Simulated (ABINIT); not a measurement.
Entries from a set of simulations; values are calculated unless marked as measured.

## AlN (P6_3mc): the gap against temperature

Symmetry: P6_3mc, No. 186, hexagonal system. Conventional cell: a = 3.082 Å, b = 3.082 Å, c = 4.934 Å, α = 90.00°, β = 90.00°, γ = 120.00°. Al has 4 N at 1.87 to 1.88 Å nearest. Nearest to N lie 4 Al at 1.87 to 1.88 Å. Farther neighbours and most contacts between anions are not listed.

```
Al N
1.0
     3.08221    0.00000    0.00000
    -1.54111    2.66927    0.00000
     0.00000    0.00000    4.93363
Al N
2 2
Direct
  0.33333 0.66667 0.99902
  0.66667 0.33333 0.49902
  0.33333 0.66667 0.38098
  0.66667 0.33333 0.88098
```

```
method                                                             : DFT LDA, scalar-relativistic, plane waves, PseudoDojo norm-conserving pseudopotentials
program                                                            : ABINIT 10.8.3
settings of one run                                                : cutoff 36 Ha, 12×12×6 k-mesh, nonlocal form spherical harmonics, fixed occupations, tolvrs 1.00e-10, 4×4×2 q-mesh
notes                                                              : The database entry behind the starting cell differs from later determinations by our own check (inner coordinate u about 0.002 short). The program’s warnings: ASR/=0 not allowed with q/=0 => ASR reset to 0 locally 
. The base run prints -0.49 GPa, mostly the error of a finite basis; the relaxation, with a smoothed and higher cutoff, had brought the cell to rest. These are harmonic frequencies at zero temperature: anharmonic shifts and linewidths and thermal expansion are left out.
space group after relaxation                                       : P6_3mc
volume per atom                                                    : 10.1 Å³
highest optical zone-centre mode (no LO-TO term)                   : 735.9 cm⁻¹
lowest optical zone-centre mode                                    : 241.6 cm⁻¹
highest mode moved by the LO-TO term                               : 920.3 cm⁻¹
mean high-frequency dielectric constant                            : 4.42
largest Born charge in size (third of the trace)                   : 2.56 e
mean static dielectric constant                                    : 8.39
q mesh                                                             : 4×4×2
lowest mode on the q mesh (acoustic ones at the zone centre apart) : 166.6 cm⁻¹
zero-point energy per atom                                         : 98.7 meV
heat capacity at 300 K                                             : 15.0 J/(mol atoms K)
vibrational entropy at 300 K                                       : 10.1 J/(mol atoms K)
Kohn-Sham gap on the mesh                                          : 4.49 eV
zero-point shift of the gap                                        : -392 meV
shift of the gap at 300 K                                          : -499 meV
imaginary modes on the q mesh                                      : none
```

Electron-phonon coupling alone, on the mass shell and without the expansion of the lattice, changes the 4.49 eV Kohn-Sham gap of AlN (P6_3mc) by -392 meV at 0 K and by -499 meV at 300 K, in the last sum; the other sums gave -206, -333 and -373 meV at 0 K, so the value is not converged. At the LDA level the optical modes of AlN (P6_3mc) at the zone centre (no LO-TO term) run from 242 to 736 cm⁻¹.

Measured cost of this study's runs, whether or not they are used above (ABINIT, LDA, AlN, 4 atoms), on shared hosts:

| run | k-mesh | cutoff | q-mesh | fine q-mesh | hardware | runs | wall time |
| --- | --- | --- | --- | --- | --- | --- | --- |
| single point | 6×6×4 | 36 Ha | – | – | 16 MPI ranks of Arm Neoverse V2 | 1 | 3.6 s |
| relax cell and atoms | 9×9×6 | 44 Ha | – | – | 16 MPI ranks of Arm Neoverse V2 | 1 | 31 s |
| single point | 12×12×6 | 36 Ha | – | – | 16 MPI ranks of Arm Neoverse V2 | 1 | 5 s |
| non-self-consistent bands | 12×12×6 | 36 Ha | – | – | 16 MPI ranks of Arm Neoverse V2 | 1 | 4 s |
| zone-centre linear response | 12×12×6 | 36 Ha | – | – | 16 MPI ranks of Arm Neoverse V2 | 1 | 2 min |
| phonons by linear response | 12×12×6 | 36 Ha | 4×4×2 | – | 16 MPI ranks of Arm Neoverse V2 | 1 | 19 min |
| phonon dispersion | 12×12×6 | 36 Ha | 4×4×2 | – | 1 thread of Arm Neoverse V2 | 1 | 1.1 s |
| phonon density of states | 12×12×6 | 36 Ha | 4×4×2 | – | 1 thread of Arm Neoverse V2 | 1 | 10 s |
| zone-centre analysis | 12×12×6 | 36 Ha | – | – | 1 thread of Arm Neoverse V2 | 1 | 0.51 s |
| non-self-consistent bands | 16×16×8 | 36 Ha | – | – | 16 MPI ranks of Arm Neoverse V2 | 1 | 11 s |
| band edges against temperature (altered settings) | 16×16×8 | 36 Ha | 4×4×2 | 4×4×2 | 16 MPI ranks of Arm Neoverse V2 | 1 | 2.5 s |
| band edges against temperature | 16×16×8 | 36 Ha | 4×4×2 | 8×8×4 | 16 MPI ranks of Arm Neoverse V2 | 1 | 6.5 s |
| band edges against temperature | 16×16×8 | 36 Ha | 4×4×2 | 16×16×8 | 16 MPI ranks of Arm Neoverse V2 | 2 | 12 s each |

Each time is that of one step. Some steps read the files of earlier runs, which need not all be listed here.

[Host names and launcher messages were left out of these logs when they were recorded.]

[Logs are printed without paths, hosts, clocks, repeated set-up lines and the standing remarks that a program may print on its own settings, such as how far it seeks lower states.]

[Hosts, paths, dates, database ids (printed as entryN), source tags and the programs' standing remarks are cut or masked in the printed files.]
